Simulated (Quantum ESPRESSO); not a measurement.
**Easy axis of CrSe2 with Quantum ESPRESSO**

Wanted: the anisotropy energy of CrSe2 and its cost.

Program: Quantum ESPRESSO 7.5. Level of theory: PBEsol; plane waves with PseudoDojo 0.4.1 SR PBEsol standard potentials, then spin–orbit coupling on the fully relativistic files of the same set. Results are calculated unless marked as measured.

## (1) The structure

The structure is trigonal, space group P-3m1 (No. 164). The conventional cell has a = 3.528 Å, b = 3.528 Å, c = 5.773 Å, α = 90.00°, β = 90.00°, γ = 120.00°. Nearest to Cr lie 6 Se at 2.49 Å. Nearest to Se lie 3 Cr at 2.49 Å. Farther neighbours and most contacts between anions are not listed.

The cell comes from Materials Project 2023-11-01, a database of computed structures, and need not be the stable phase.

## (2) Collinear run on scalar-relativistic files

Input file pw.in:

```
&CONTROL
  calculation = 'scf'
  prefix = 'pwscf'
  outdir = './tmp'
  pseudo_dir = './pseudo'
  disk_io = 'low'
/
&SYSTEM
  ibrav = 0
  celldm(1) = 8
  nat = 3
  ntyp = 2
  ecutwfc = 94
  nbnd = 33
  occupations = 'smearing'
  smearing = 'fd'
  degauss = 0.00734986
  nspin = 2
  starting_magnetization(1) = 0.2143
  starting_magnetization(2) = 0
/
&ELECTRONS
  conv_thr = 6d-11
  electron_maxstep = 150
  mixing_beta = 0.3
/
ATOMIC_SPECIES
Cr     51.9961 Cr.upf
Se     78.9710 Se.upf
CELL_PARAMETERS alat
   0.8333847648077    0.0000000000000    0.0000000000000
  -0.4166923824039    0.7217323774408    0.0000000000000
   0.0000000000000    0.0000000000000    1.3636799600999
ATOMIC_POSITIONS crystal
Cr      0.0000000000    0.0000000000    0.0000000000
Se      0.6666666700    0.3333333300    0.7528510100
Se      0.3333333300    0.6666666700    0.2471489900
K_POINTS automatic
8 8 4 0 0 0
```

Command:

```console
OMP_NUM_THREADS=1 mpirun -n 4 pw.x -nk 4 -in pw.in > pw.out
```

Numbers of over 12 decimals in the logs are rounded to 6 here.

Output:

```text
Program PWSCF v.7.5 starts

     Message from routine setup:
     using ibrav=0 with symmetry is DISCOURAGED, use correct ibrav instead

     K-points division:     npool     =       4
     Subspace diagonalization in iterative solution of the eigenvalue problem:

     G-vector sticks info
     --------------------
     sticks:   dense  smooth     PW     G-vecs:    dense   smooth      PW
     Sum        1159    1159    313                51745    51745    7763

     Using Slab Decomposition

     bravais-lattice index     =            0
     lattice parameter (alat)  =       8.0000  a.u.
     unit-cell volume          =     419.9564 (a.u.)^3
     number of atoms/cell      =            3
     number of atomic types    =            2
     number of electrons       =        46.00
     number of Kohn-Sham states=           33
     kinetic-energy cutoff     =      94.0000  Ry
     charge density cutoff     =     376.0000  Ry
     scf convergence threshold =      6.0E-11
     mixing beta               =       0.3000
     number of iterations used =            8  plain     mixing
     Exchange-correlation= PBESOL
                           (   1   4  10   8   0   0   0)

     celldm(1)=   8.000000  celldm(2)=   0.000000  celldm(3)=   0.000000
     celldm(4)=   0.000000  celldm(5)=   0.000000  celldm(6)=   0.000000

     crystal axes: (cart. coord. in units of alat)
               a(1) = (   0.833385   0.000000   0.000000 )
               a(2) = (  -0.416692   0.721732   0.000000 )
               a(3) = (   0.000000   0.000000   1.363680 )

     reciprocal axes: (cart. coord. in units 2 pi/alat)
               b(1) = (  1.199926  0.692778 -0.000000 )
               b(2) = (  0.000000  1.385555  0.000000 )
               b(3) = (  0.000000 -0.000000  0.733310 )

     PseudoPot. # 1 for Cr read from file:
     Cr.upf
     Pseudo is Norm-conserving + core correction, Zval = 14.0
     Generated using ONCVPSP code by D. R. Hamann
     Using radial grid of 1638 points,  6 beta functions with:
                l(1) =   0
                l(2) =   0
                l(3) =   1
                l(4) =   1
                l(5) =   2
                l(6) =   2

     PseudoPot. # 2 for Se read from file:
     Se.upf
     Pseudo is Norm-conserving + core correction, Zval = 16.0
     Generated using ONCVPSP code by D. R. Hamann
     Using radial grid of 1198 points,  6 beta functions with:
                l(1) =   0
                l(2) =   0
                l(3) =   1
                l(4) =   1
                l(5) =   2
                l(6) =   2

     atomic species   valence    mass     pseudopotential
     Cr               14.00    51.99610     Cr( 1.00)
     Se               16.00    78.97100     Se( 1.00)

     Starting magnetic structure
     atomic species   magnetization
     Cr              0.214
     Se              0.000

     12 Sym. Ops., with inversion, found

   Cartesian axes

     site n.     atom                  positions (alat units)
         1        Cr     tau(   1) = (   0.0000000   0.0000000   0.0000000  )
         2        Se     tau(   2) = (   0.4166924   0.2405775   1.0266478  )
         3        Se     tau(   3) = (  -0.0000000   0.4811549   0.3370321  )

     number of k points=    35  Fermi-Dirac smearing, width (Ry)=  0.0073
                       cart. coord. in units 2pi/alat
        k(    1) = (   0.0000000   0.0000000   0.0000000), wk =   0.0039062
        k(    2) = (   0.0000000   0.0000000   0.1833275), wk =   0.0078125
        k(    3) = (   0.0000000   0.0000000  -0.3666549), wk =   0.0039062
        k(    4) = (   0.0000000   0.1731944   0.0000000), wk =   0.0234375
        k(    5) = (   0.0000000   0.1731944   0.1833275), wk =   0.0234375
        [... 30 further k-points ...]

     Dense  grid:    51745 G-vectors     FFT dimensions: (  45,  45,  72)

     Generating pointlists ...
     new r_m :   0.2423 (alat units)  1.9386 (a.u.) for type    1
     new r_m :   0.2423 (alat units)  1.9386 (a.u.) for type    2

     Initial potential from superposition of free atoms

     starting charge      45.9986, renormalised to      46.0000
     Starting wfcs are   28 randomized atomic wfcs +    5 random wfcs

     Self-consistent Calculation

     iteration #  1     ecut=    94.00 Ry     beta= 0.30
     Davidson diagonalization with overlap
     ethr =  1.00E-02,  avg # of iterations =  5.9

     total energy              =    -661.90348401 Ry
     estimated scf accuracy    <       1.32922422 Ry

     total magnetization       =     2.00 Bohr mag/cell
     absolute magnetization    =     2.26 Bohr mag/cell

     iteration #  2     ecut=    94.00 Ry     beta= 0.30
     Davidson diagonalization with overlap
     ethr =  2.89E-03,  avg # of iterations =  2.1

     total energy              =    -661.75915189 Ry
     estimated scf accuracy    <       5.82343082 Ry

     total magnetization       =     1.68 Bohr mag/cell
     absolute magnetization    =     1.92 Bohr mag/cell

     iteration #  3     ecut=    94.00 Ry     beta= 0.30
     Davidson diagonalization with overlap
     ethr =  2.89E-03,  avg # of iterations =  1.7

     total energy              =    -662.32165898 Ry
     estimated scf accuracy    <       0.13139428 Ry

     total magnetization       =     2.10 Bohr mag/cell
     absolute magnetization    =     2.73 Bohr mag/cell

     [... further iterations left out ...]

     iteration # 12     ecut=    94.00 Ry     beta= 0.30
     Davidson diagonalization with overlap
     ethr =  2.41E-10,  avg # of iterations =  2.5

     total energy              =    -662.34426174 Ry
     estimated scf accuracy    <       0.00000002 Ry

     total magnetization       =     2.21 Bohr mag/cell
     absolute magnetization    =     3.17 Bohr mag/cell

     iteration # 13     ecut=    94.00 Ry     beta= 0.30
     Davidson diagonalization with overlap
     ethr =  3.31E-11,  avg # of iterations =  2.1

     total energy              =    -662.34426175 Ry
     estimated scf accuracy    <          1.5E-09 Ry

     total magnetization       =     2.21 Bohr mag/cell
     absolute magnetization    =     3.17 Bohr mag/cell

     iteration # 14     ecut=    94.00 Ry     beta= 0.30
     Davidson diagonalization with overlap
     ethr =  3.18E-12,  avg # of iterations =  2.1

     total energy              =    -662.34426175 Ry
     estimated scf accuracy    <          1.0E-10 Ry

     total magnetization       =     2.21 Bohr mag/cell
     absolute magnetization    =     3.17 Bohr mag/cell

     iteration # 15     ecut=    94.00 Ry     beta= 0.30
     Davidson diagonalization with overlap
     ethr =  2.27E-13,  avg # of iterations =  3.0

     Magnetic moment per site  (integrated on atomic sphere of radius R)
     atom   1 (R=0.242)  charge= 12.0796  magn=  2.4325
     atom   2 (R=0.242)  charge= 13.6514  magn= -0.1727
     atom   3 (R=0.242)  charge= 13.6514  magn= -0.1727

     End of self-consistent calculation

     [... lines left out ...]
     the Fermi energy is    10.0241 ev

!    total energy              =    -662.34426175 Ry
     estimated scf accuracy    <          2.4E-11 Ry
     smearing contrib. (-TS)   =      -0.00444529 Ry
     internal energy E=F+TS    =    -662.33981646 Ry

     The total energy is F=E-TS. E is the sum of the following terms:
     one-electron contribution =    -374.58075324 Ry
     hartree contribution      =     198.96622496 Ry
     xc contribution           =    -122.05312140 Ry
     ewald contribution        =    -364.67216678 Ry

     total magnetization       =     2.21 Bohr mag/cell
     absolute magnetization    =     3.17 Bohr mag/cell

     convergence has been achieved in  15 iterations

=------------------------------------------------------------------------------=
   JOB DONE.
=------------------------------------------------------------------------------=
```

Run time: 94 s. Hardware: 4 MPI ranks of Arm Neoverse V1, shared host; peak memory 0.63 GiB.

Spin moment in the atom's sphere by atom:

| atom | spin moment in the atom's sphere (μB) |
| --- | --- |
| Cr1 | 2.43 |
| Se2 | -0.17 |
| Se3 | -0.17 |

Numbers from this step:

| Property | Result |
| --- | --- |
| smearing term TS | 0.06048 eV |
| magnetization | 2.21 μB |
| absolute magnetization | 3.175 μB |
| final state | ferromagnetic |

## (3) One pass along [001] on 10×10×5

Each pass runs in a folder of its own that holds a copy of a collinear save from that input. The collinear spin density is turned to the axis, and its potential is diagonalised once with spin–orbit coupling on fully relativistic PseudoDojo files; the sums over occupied states, with the smearing term, are then compared.

Input file pass.in:

```
&CONTROL
  calculation = 'nscf'
  prefix = 'pwscf'
  outdir = './tmp'
  pseudo_dir = './pseudo_fr'
  disk_io = 'nowf'
/
&SYSTEM
  ibrav = 0
  celldm(1) = 8
  nat = 3
  ntyp = 2
  ecutwfc = 94
  nbnd = 62
  occupations = 'smearing'
  smearing = 'fd'
  degauss = 0.00734986
  noncolin = .true.
  lspinorb = .true.
  lforcet = .true.
  starting_magnetization(1) = 0.2143
  angle1(1) = 0
  angle2(1) = 0
  starting_magnetization(2) = 0
  angle1(2) = 0
  angle2(2) = 0
/
&ELECTRONS
  conv_thr = 6d-11
  electron_maxstep = 150
  mixing_beta = 0.3
  startingpot = 'file'
  startingwfc = 'random'
  diago_thr_init = 1d-09
  diago_full_acc = .true.
/
ATOMIC_SPECIES
Cr     51.9961 Cr.upf
Se     78.9710 Se.upf
CELL_PARAMETERS alat
   0.8333847648077    0.0000000000000    0.0000000000000
  -0.4166923824039    0.7217323774408    0.0000000000000
   0.0000000000000    0.0000000000000    1.3636799600999
ATOMIC_POSITIONS crystal
Cr      0.0000000000    0.0000000000    0.0000000000
Se      0.6666666700    0.3333333300    0.7528510100
Se      0.3333333300    0.6666666700    0.2471489900
K_POINTS automatic
10 10 5 0 0 0
```

Command:

```console
OMP_NUM_THREADS=1 mpirun -n 4 pw.x -nk 4 -in pass.in > pass.out
```

Output:

```text
[banner, memory and clock lines left out]
Program PWSCF v.7.5 starts

     Fixed quantization axis for GGA:     0.000000    0.000000    1.000000
     Message from routine setup:
     using ibrav=0 with symmetry is DISCOURAGED, use correct ibrav instead

     bravais-lattice index     =            0
     lattice parameter (alat)  =       8.0000  a.u.
     unit-cell volume          =     419.9564 (a.u.)^3
     number of atoms/cell      =            3
     number of atomic types    =            2
     number of electrons       =        46.00
     number of Kohn-Sham states=           62
     kinetic-energy cutoff     =      94.0000  Ry
     charge density cutoff     =     376.0000  Ry
     Exchange-correlation= PBESOL
                           (   1   4  10   8   0   0   0)
     Noncollinear calculation with spin-orbit

     [... lines left out ...]
     PseudoPot. # 1 for Cr read from file:
     Cr.upf
     Pseudo is Norm-conserving + core correction, Zval = 14.0

     PseudoPot. # 2 for Se read from file:
     Se.upf
     Pseudo is Norm-conserving + core correction, Zval = 16.0

     atomic species   valence    mass     pseudopotential
     Cr               14.00    51.99610     Cr( 1.00)
     Se               16.00    78.97100     Se( 1.00)

     12 Sym. Ops., with inversion, found

   Cartesian axes

     site n.     atom                  positions (alat units)
         1        Cr     tau(   1) = (   0.0000000   0.0000000   0.0000000  )
         2        Se     tau(   2) = (   0.4166924   0.2405775   1.0266478  )
         3        Se     tau(   3) = (  -0.0000000   0.4811549   0.3370321  )

     number of k points=    58  Fermi-Dirac smearing, width (Ry)=  0.0073

     Dense  grid:    51745 G-vectors     FFT dimensions: (  45,  45,  72)

     Generating pointlists ...
     new r_m :   0.2423 (alat units)  1.9386 (a.u.) for type    1
     new r_m :   0.2423 (alat units)  1.9386 (a.u.) for type    2
     Message from routine read_rhog:
     some spin components not found

 -----------
Spin angles Theta, Phi (degree) =   0.0000  0.0000
 -----------

     The potential is recalculated from file :
     [... lines left out ...]
     Starting wfcs are random

     Band Structure Calculation
     Davidson diagonalization with overlap

     ethr =  1.00E-09,  avg # of iterations = 52.1

     End of band structure calculation

------
 eband, Ef (eV) =   -966.871202        10.039951
------
     [... lines left out ...]
     the Fermi energy is    10.0400 ev
     (compare with:    10.0241 eV, computed in scf)
```

Run time: 4.7 min. Hardware: 4 MPI ranks; peak memory 0.58 GiB; 19 min of CPU time.

## (4) One pass along [100] on 10×10×5

pass.in, as its differences from that of step 3:

```diff
@@ -21,6 +21,6 @@
   starting_magnetization(1) = 0.2143
-  angle1(1) = 0
+  angle1(1) = 90
   angle2(1) = 0
   starting_magnetization(2) = 0
-  angle1(2) = 0
+  angle1(2) = 90
   angle2(2) = 0
```

Output:

```text
     [... lines left out ...]
Program PWSCF v.7.5 starts
     [... lines left out ...]
     number of atoms/cell      =            3
     [... lines left out ...]
     number of electrons       =        46.00
     number of Kohn-Sham states=           62
     kinetic-energy cutoff     =      94.0000  Ry
     charge density cutoff     =     376.0000  Ry
     [... lines left out ...]
     Noncollinear calculation with spin-orbit
     [... lines left out ...]
      4 Sym. Ops., with inversion, found
     [... lines left out ...]
     number of k points=   141  Fermi-Dirac smearing, width (Ry)=  0.0073
     [... lines left out ...]
Spin angles Theta, Phi (degree) =  90.0000  0.0000
     [... lines left out ...]
     the Fermi energy is    10.0387 ev
     (compare with:    10.0241 eV, computed in scf)
```

It took 11 min on 4 MPI ranks; peak memory 0.59 GiB.

## (5) The smearing term

The sum of energies times occupations is what pw.x prints as eband (for fewer than 100 k points). With Fermi–Dirac smearing the quantity to compare holds −TS as well, computed here from the energies and weights in the run's XML file (meV a cell, from the first axis, mesh 10×10×5):

| axis | plain sum | −TS | free energy |
| --- | --- | --- | --- |
| [001] | 0.0000 | 0.0000 | 0.0000 |
| [100] | -0.3570 | 0.0855 | -0.2715 |

## (6) Anisotropy

A pass yields neither state nor moment: for the force theorem these columns are the collinear run's. Anisotropy, by row:

| way | mesh | axis | state | energy less the first axis' (meV a primitive cell) | largest spin moment (μB) | CPU time (s) |
| --- | --- | --- | --- | --- | --- | --- |
| force theorem | 10x10x5 | [001] | ferromagnetic | 0 | 2.433 | 1125 |
| force theorem | 10x10x5 | [100] | ferromagnetic | -0.2715 | 2.433 | 2650 |

## (7) Summary of results

| Property | Result |
| --- | --- |
| state | ferromagnetic |
| largest spin moment | 2.43 μB |
| easy axis of those tried, on this mesh | not resolved |
| energy along [100] less [001] (force theorem) | -0.271 meV a primitive cell, -0.70 MJ/m³ |

**Reading.** On 10×10×5, leaving out the smearing term would shift a difference by 0.086 meV, against 0.27 meV for the largest. Differences this small usually change with the mesh, so the easy axis is taken as not resolved. One mesh cannot show that the size is converged, and with itinerant moments even the sign can change with the mesh. Shape anisotropy is not included. The moments were started parallel in the primitive cell; if the crystal orders otherwise, its anisotropy is another. Energies are free energies at an electronic temperature of 1160 K, which lowers moments and differences where the moments are itinerant.

[Logs and program files are shortened in this print: banners, set-up blocks, solver, clock and traceback lines can be left out without a mark of their own.]

[Logs are printed without paths, hosts, clocks, repeated set-up lines and the standing remarks that a program may print on its own settings, such as how far it seeks lower states.]

[Hosts, paths, dates, database ids (printed as entryN), source tags and the programs' standing remarks are cut or masked in the printed files.]

[Where a cell is said to come from a database of computed structures, the database is the Materials Project.]
